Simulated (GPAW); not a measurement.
# KI (Fm-3m): dielectric function

What do local fields and a kernel do to the response of KI (Fm-3m)?

Method: PBE and many-body steps on it, plane waves, in GPAW 26.7.0.

### 1. The starting structure

The structure is cubic, space group Fm-3m (No. 225). The conventional cell has a = 7.066 Å, b = 7.066 Å, c = 7.066 Å, α = 90.00°, β = 90.00°, γ = 90.00°. K has 6 I at 3.53 Å nearest. I has 6 K at 3.53 Å nearest. Farther neighbours and most contacts between anions are not listed.

Structure file:

```cif
data_structure
_symmetry_space_group_name_H-M 'P 1'
_symmetry_Int_Tables_number 1
_cell_length_a 4.9961
_cell_length_b 4.9961
_cell_length_c 4.9961
_cell_angle_alpha 60.000
_cell_angle_beta 60.000
_cell_angle_gamma 60.000
_cell_volume 88.18
loop_
_atom_site_label
_atom_site_type_symbol
_atom_site_fract_x
_atom_site_fract_y
_atom_site_fract_z
_atom_site_occupancy
K1 K 0.00000 0.00000 0.00000 1
I2 I 0.50000 0.50000 0.50000 1
```

The cell and positions come from the Crystallography Open Database and are kept as given unless a step says otherwise. Spin-orbit coupling is left out unless a step names it.

### 2. Empty states on the mesh, 8×8×8 mesh, 117 bands

This step: GPAW 26.7.0; DFT, PBE, plane waves, PAW.

The sums over transitions need many empty states on a uniform mesh; this step solves for them.

run.py

```python
import json
import numpy as np
from gpaw.mpi import world
from gpaw import GPAW

calc = GPAW('gs.gpw').fixed_density(kpts={'size': (8, 8, 8), 'gamma': True},
    nbands=136,
    convergence={'bands': 117},
    txt='nscf.txt')
calc.write('full.gpw', mode='all')
res = {}
kpts = calc.get_ibz_k_points()
res['kpts'] = kpts
res['eigenvalues'] = [calc.get_eigenvalues(kpt=k) for k in range(len(kpts))]
res['n_electrons'] = calc.get_number_of_electrons()

if world.rank == 0:
    with open('result.json', 'w') as f:
        json.dump(res, f, default=lambda x: x.tolist())
```

On the command line:

```bash
$ mpirun -n 8 gpaw python run.py
```

Numbers of over 12 decimals in the logs are rounded to 6 here.

The program printed:

```text
Diagonalizing LCAO Hamiltonian
Converting LCAO to pw mode
convergence criteria:
- Maximum integral of absolute [eigenst]ate change: 4e-08 eV^2 / valence electron
maximum number of iterations: 100

SCF iterations
|iter     |     time |      energy | eigst |  dens |
|iter:   1|  |             | +4.31 |       |
|iter:   2|  |             | +3.11 |       |
|iter:   3|  |             | +1.97 |       |
[...]
|iter:  12|  |             | -6.65 |       |
|iter:  13|  |             | -7.27 |       |
|iter:  14|  |             | -7.66c|       |
SCF steps: 14
  __  _  _
 | _ |_)|_||  |
 |__||  | ||/\| - 26.7.0

Input parameters:
  mode=PW(ecut=450.000000),
  convergence={'bands': 117},
  gpts=array([25, 25, 25]),
  kpts=MonkhorstPack(size=(8, 8, 8), gamma=True),
  maxiter=100,
  nbands=136,
  occupations=Occupations(name='fermi-dirac', width=0.001, fixmagmom=False),
  parallel={},
  xc=XC(name='PBE')
# Writing to full.gpw (mode='all')
  [... matrices ...]

timing:  # [seconds]
  Total: 0.103  # ━━━━━━━━━━━━━━━━━━━━━━━━━━━━━━━━━━━━━━━━━━━━━━━━━━━━━━━━━━━
```

It took 22 s on 8 MPI ranks of Intel Xeon 6975P-C (Granite Rapids), shared host; peak memory 1.6 GiB.

This step gave:

```
gap                                                           : 3.977 eV
k of the valence top                                          : 0, 0, 0
k of the conduction bottom                                    : 0, 0, 0
least direct gap                                              : 3.977 eV
k points computed                                             : 29
lowest point of the top converged band, above the valence top : 61.4702 eV
```

On this mesh the gap is 3.977 eV.

### 3. RPA response

The response function is computed on a frequency grid, with local fields up to the given cutoff.

This step: linear response, RPA, on PBE, plane waves, PAW.

run.py

```python
import json
import numpy as np
from gpaw.mpi import world
from gpaw.response.df import DielectricFunction

df = DielectricFunction('full.gpw',
    ecut=50,
    nbands=117,
    eta=0.2,
    frequencies={'type': 'nonlinear', 'domega0': 0.05, 'omega2': 10.0},
    intraband=False,
    txt='df.txt')
res = {'optical': {}, 'eels': []}
for d in 'x':
    y0, y = df.get_dielectric_function(direction=d, xc='RPA', filename=None)
    res['optical'][d] = [y0.real, y0.imag, y.real, y.imag]
res['w'] = df.get_frequencies()
for q_c in [[0.125, 0, 0], [0.25, 0, 0], [0.5, 0, 0], [0.75, 0, 0], [1.25, 0, 0]]:
    res['eels'].append(df.get_eels_spectrum(q_c=q_c, xc='RPA', filename=None))

if world.rank == 0:
    with open('result.json', 'w') as f:
        json.dump(res, f, default=lambda x: x.tolist())
```

On the command line:

```bash
$ mpirun -n 8 gpaw python run.py
```

The program printed:

```text
Using integrator: PointIntegrator
NonLinearFrequencyDescriptor(from 0.000 to 93.791 eV, 385 points)
Nonperiodic BCs:  [False False False]
Using integrator: PointIntegrator
NonLinearFrequencyDescriptor(from 0.000 to 93.791 eV, 385 points)
Nonperiodic BCs:  [False False False]

Calculating chi0 body with:
    Ground state adapter containing:
    Number of spins: 1
    Number of kpoints: 512
    Number of irreducible kpoints: 29
    Number of completely occupied states: 8
    Number of partially occupied states: 8
    Occupied states memory: 1.907349 M / cpu

    Linear response parametrization:
    q_c: [0.0, 0.0, 0.0]
    Number of frequency points: 385
    Planewave cutoff: 50.0
    Number of bands: 117
    Number of planewaves: 65
    Broadening (eta): 0.2
    comm.size: 8
    kncomm.size: 8
    blockcomm.size: 1

    Memory estimate of potentially large arrays:
        chi0_wGG: 24.820328 M / cpu
Integrating chi0 body.

Symmetries of q_c:
    Direct symmetries (Uq -> q): 48
    Indirect symmetries (TUq -> q): 0
In total 48 allowed symmetries.

  [... matrices ...]
29 groups of equivalent kpoints. 94.3359375% reduction.

Integral kind: spectral function

Calculating chi0 optical extensions with:
    Ground state adapter containing:
    Number of spins: 1
    Number of kpoints: 512
    Number of irreducible kpoints: 29
    Number of completely occupied states: 8
    Number of partially occupied states: 8
    Occupied states memory: 1.907349 M / cpu

    Linear response parametrization:
    Number of frequency points: 385
    Planewave cutoff: 50.0
    Number of bands: 117
    Number of planewaves: 65
    Broadening (eta): 0.2
Integrating chi0 head and wings.

Symmetries of q_c:
    Direct symmetries (Uq -> q): 48
    Indirect symmetries (TUq -> q): 0
In total 48 allowed symmetries.

  [... matrices ...]
29 groups of equivalent kpoints. 94.3359375% reduction.

Integral kind: spectral function wings

Calculating chi0 body with:
    Ground state adapter containing:
    Number of spins: 1
    Number of kpoints: 512
    Number of irreducible kpoints: 29
    Number of completely occupied states: 8
    Number of partially occupied states: 8
    Occupied states memory: 1.907349 M / cpu

    Linear response parametrization:
    q_c: [0.125, 0.0, 0.0]
    Number of frequency points: 385
    Planewave cutoff: 50.0
    Number of bands: 117
    Number of planewaves: 62
    Broadening (eta): 0.2
    comm.size: 8
    kncomm.size: 8
    blockcomm.size: 1

    Memory estimate of potentially large arrays:
        chi0_wGG: 22.582092 M / cpu
Integrating chi0 body.

Symmetries of q_c:
    Direct symmetries (Uq -> q): 6
    Indirect symmetries (TUq -> q): 0
In total 6 allowed symmetries.

  [... matrices ...]
120 groups of equivalent kpoints. 76.5625% reduction.

Integral kind: spectral function

[... 4 further calls ...]
```

Elapsed: 23 s, on 8 MPI ranks; peak memory 2.5 GiB; 3 min of CPU time.

This step gave:

```yaml
eps_at_zero_frequency: 2.617
the_same_without_local_fields: 3.210
```

The static value is 2.62.

The ε₂ has structure finer than the step of the table below, so its rows give means over 1 eV, whole bins alone (the curve runs from 0 to 39.8 eV). Peaks (eV: height): xx, no local fields 6.2: 5.32, 7.6: 5.11, 13.0: 1.39, 22.0: 1.45; xx, local fields 6.2: 3.37, 9.4: 2.83, 14.2: 1.03.

RPA, broadening 0.2 eV. ε₂ against photon energy; means over each step:

```
photon energy (eV)  xx, no local fields  xx, local fields
                 1               0.0184            0.0123
                 2               0.0441            0.0295
                 3               0.0987            0.0672
                 4                0.428             0.323
                 5                 1.62              1.07
                 6                 4.64              2.83
                 7                 4.10              2.32
                 8                 4.21              2.42
                 9                 2.62              2.52
                10                0.994              1.71
                11                0.922             0.883
                12                0.822             0.454
                13                 1.24             0.681
                14                0.622             0.953
                15                0.374             0.668
                16                0.364             0.558
                17                0.378             0.555
                18                0.564             0.514
                19                0.763             0.520
                20                 1.08             0.554
                21                 1.03             0.417
                22                 1.20             0.317
                23                0.566             0.468
                24                0.397             0.374
                25                0.290             0.375
                26                0.180             0.371
                27                0.223             0.237
                28                0.175             0.271
                29                0.108             0.312
                30               0.0938             0.283
                31               0.0678             0.320
                32               0.0585             0.302
                33               0.0461             0.231
                34               0.0439             0.166
                35               0.0390             0.186
                36               0.0383             0.191
                37               0.0312             0.181
                38               0.0240             0.122
                39               0.0245            0.0933
```

The loss function, xx has structure finer than the step of the table below, so its rows give means over 1 eV, whole bins alone (the curve runs from 0 to 39.8 eV). Peaks (eV: height): 11.4: 1.33, 14.6: 0.818, 20.8: 0.727, 23.6: 0.668, 25.8: 0.606, 32.4: 0.519.

Optical limit, local fields. The loss function, xx by energy loss; means over each step:

```
energy loss (eV)  loss function, xx
               1            0.00174
               2            0.00387
               3            0.00747
               4             0.0256
               5             0.0640
               6              0.146
               7              0.270
               8              0.288
               9              0.333
              10              0.648
              11               1.06
              12              0.798
              13              0.417
              14              0.612
              15              0.782
              16              0.608
              17              0.583
              18              0.577
              19              0.535
              20              0.610
              21              0.651
              22              0.392
              23              0.496
              24              0.541
              25              0.459
              26              0.574
              27              0.386
              28              0.332
              29              0.421
              30              0.388
              31              0.436
              32              0.467
              33              0.432
              34              0.285
              35              0.294
              36              0.302
              37              0.322
              38              0.228
              39              0.162
```

The -Im 1/eps(q) has structure finer than the step of the table below, so its rows give means over 2 eV, whole bins alone (the curve runs from 0 to 39.8 eV). Peaks (eV: height): q = 0.193 1/A 11.4: 1.31, 15.0: 0.885, 20.8: 0.716, 23.6: 0.674; q = 0.385 1/A 11.4: 1.19, 15.0: 0.860, 23.6: 0.643, 25.8: 0.575; q = 0.770 1/A 11.4: 0.734, 14.8: 0.751, 16.6: 0.791, 21.0: 0.755; q = 1.155 1/A 11.6: 0.440, 20.8: 0.803, 23.0: 0.634, 32.4: 0.458; q = 1.925 1/A 21.0: 0.321, 23.0: 0.381, 25.6: 0.398, 32.4: 0.422.

RPA, local fields; q along the first reciprocal vector. -Im 1/eps(q) against energy loss; means over each step:

```
energy loss (eV)  q = 0.193 1/A  q = 0.385 1/A  q = 0.770 1/A  q = 1.155 1/A  q = 1.925 1/A
               2        0.00383        0.00338        0.00234        0.00154         7.5e-4
               4         0.0247         0.0170        0.00719        0.00489        0.00273
               6          0.149          0.123         0.0642         0.0389         0.0320
               8          0.286          0.269          0.199          0.124         0.0632
              10          0.635          0.595          0.433          0.233         0.0734
              12          0.788          0.712          0.477          0.281         0.0751
              14          0.622          0.599          0.508          0.321         0.0912
              16          0.666          0.679          0.642          0.461          0.122
              18          0.594          0.636          0.697          0.579          0.192
              20          0.625          0.628          0.666          0.664          0.242
              22          0.462          0.470          0.505          0.532          0.302
              24          0.518          0.496          0.488          0.530          0.335
              26          0.518          0.500          0.468          0.465          0.347
              28          0.361          0.364          0.363          0.369          0.339
              30          0.399          0.397          0.394          0.387          0.355
              32          0.463          0.459          0.443          0.409          0.386
              34          0.286          0.277          0.268          0.272          0.303
              36          0.273          0.265          0.261          0.273          0.318
              38          0.187          0.189          0.189          0.205          0.268
```

### 4. ALDA response

This step: linear response, ALDA, on PBE, plane waves, PAW.

run.py, as its differences from that of step 3:

```diff
@@ -14,7 +14,7 @@
 for d in 'x':
-    y0, y = df.get_dielectric_function(direction=d, xc='RPA', filename=None)
+    y0, y = df.get_dielectric_function(direction=d, xc='ALDA', filename=None)
     res['optical'][d] = [y0.real, y0.imag, y.real, y.imag]
 res['w'] = df.get_frequencies()
-for q_c in [[0.125, 0, 0], [0.25, 0, 0], [0.5, 0, 0], [0.75, 0, 0], [1.25, 0, 0]]:
-    res['eels'].append(df.get_eels_spectrum(q_c=q_c, xc='RPA', filename=None))
+for q_c in [[0.5, 0, 0]]:
+    res['eels'].append(df.get_eels_spectrum(q_c=q_c, xc='ALDA', filename=None))
```

On the command line:

```bash
$ mpirun -n 8 gpaw python run.py
```

The program printed:

```text
Using integrator: PointIntegrator
NonLinearFrequencyDescriptor(from 0.000 to 93.791 eV, 385 points)
Nonperiodic BCs:  [False False False]
Using integrator: PointIntegrator
NonLinearFrequencyDescriptor(from 0.000 to 93.791 eV, 385 points)
Nonperiodic BCs:  [False False False]

Calculating chi0 body with:
    Ground state adapter containing:
    Number of spins: 1
    Number of kpoints: 512
    Number of irreducible kpoints: 29
    Number of completely occupied states: 8
    Number of partially occupied states: 8
    Occupied states memory: 1.907349 M / cpu

    Linear response parametrization:
    q_c: [0.0, 0.0, 0.0]
    Number of frequency points: 385
    Planewave cutoff: 50.0
    Number of bands: 117
    Number of planewaves: 65
    Broadening (eta): 0.2
    comm.size: 8
    kncomm.size: 8
    blockcomm.size: 1

    Memory estimate of potentially large arrays:
        chi0_wGG: 24.820328 M / cpu
Integrating chi0 body.

Symmetries of q_c:
    Direct symmetries (Uq -> q): 48
    Indirect symmetries (TUq -> q): 0
In total 48 allowed symmetries.

  [... matrices ...]
29 groups of equivalent kpoints. 94.3359375% reduction.

Integral kind: spectral function

Calculating chi0 optical extensions with:
    Ground state adapter containing:
    Number of spins: 1
    Number of kpoints: 512
    Number of irreducible kpoints: 29
    Number of completely occupied states: 8
    Number of partially occupied states: 8
    Occupied states memory: 1.907349 M / cpu

    Linear response parametrization:
    Number of frequency points: 385
    Planewave cutoff: 50.0
    Number of bands: 117
    Number of planewaves: 65
    Broadening (eta): 0.2
Integrating chi0 head and wings.

Symmetries of q_c:
    Direct symmetries (Uq -> q): 48
    Indirect symmetries (TUq -> q): 0
[...]
(l,m)   max weight  avg weight  included
      (0,0)   1.00000000  0.99999941  yes
      (1,-1)  0.00000000  0.00000000  yes
      (1,0)   0.00000000  0.00000000  yes
[...]
In total: 1.000000 of the surface norm square is covered on average
      In total: 1.000000 of the surface norm square could be covered on average

    RSHE of atom 1
      (l,m)   max weight  avg weight  included
[...]
In total: 1.0 of the surface norm square is covered on average
      In total: 1.0 of the surface norm square could be covered on average

  [... matrices ...]

Calculating chi0 body with:
    Ground state adapter containing:
    Number of spins: 1
    Number of kpoints: 512
    Number of irreducible kpoints: 29
    Number of completely occupied states: 8
    Number of partially occupied states: 8
    Occupied states memory: 1.907349 M / cpu

    Linear response parametrization:
    q_c: [0.5, 0.0, 0.0]
    Number of frequency points: 385
    Planewave cutoff: 50.0
    Number of bands: 117
    Number of planewaves: 70
    Broadening (eta): 0.2
    comm.size: 8
    kncomm.size: 8
    blockcomm.size: 1

    Memory estimate of potentially large arrays:
        chi0_wGG: 28.785706 M / cpu
Integrating chi0 body.

Symmetries of q_c:
    Direct symmetries (Uq -> q): 12
    Indirect symmetries (TUq -> q): 0
In total 12 allowed symmetries.

  [... matrices ...]
65 groups of equivalent kpoints. 87.3046875% reduction.

Integral kind: spectral function

Calculating ALDA kernel
Calculating f(G)
    Calculating PAW corrections

    RSHE of atom 0
      (l,m)   max weight  avg weight  included
[...]
[... further lines of this kind ...]
      In total: 1.000000 of the surface norm square is covered on average
      In total: 1.000000 of the surface norm square could be covered on average

    RSHE of atom 1
      (l,m)   max weight  avg weight  included
[...]
(4,-2)  0.00000000  0.00000000  yes
      (4,-1)  0.00000000  0.00000000  yes
      In total: 1.0 of the surface norm square is covered on average
      In total: 1.0 of the surface norm square could be covered on average
```

Elapsed: 11 s, on 8 MPI ranks; peak memory 2.6 GiB; 81 s of CPU time.

This step gave:

```
ε at zero frequency           : 2.892
the same without local fields : 3.210
```

The static value is 2.89.

The ε₂ has structure finer than the step of the table below, so its rows give means over 2 eV, whole bins alone (the curve runs from 0 to 39.8 eV). Peaks (eV: height): xx, no local fields 6.2: 5.32, 7.6: 5.11, 13.0: 1.39, 22.0: 1.45; xx, local fields 6.0: 4.30, 8.8: 3.30, 13.4: 1.24, 23.2: 0.855.

ALDA, broadening 0.2 eV. The ε₂ by photon energy; means over each step:

```
photon energy (eV)  xx, no local fields  xx, local fields
                 2               0.0469            0.0414
                 4                0.508             0.544
                 6                 3.87              3.11
                 8                 3.92              2.83
                10                 1.28              1.54
                12                0.949             0.646
                14                0.700             0.877
                16                0.357             0.506
                18                0.563             0.511
                20                 1.05             0.525
                22                 1.00             0.460
                24                0.378             0.591
                26                0.199             0.425
                28                0.174             0.405
                30               0.0916             0.270
                32               0.0572             0.158
                34               0.0434             0.104
                36               0.0367            0.0810
                38               0.0256            0.0493
```

(Continued in part 2 of 2.)

[Paths, hosts, dates, memory and timing lines, banners, echoed tables and standing remarks are left out of the program output.]

[Logs are printed without paths, hosts, clocks, repeated set-up lines and the standing remarks that a program may print on its own settings, such as how far it seeks lower states.]

[Runs of the session that timed out or met a known fault of the program may be left out.]

[Hosts, paths, dates, database ids (printed as entryN), source tags and the programs' standing remarks are cut or masked in the printed files.]
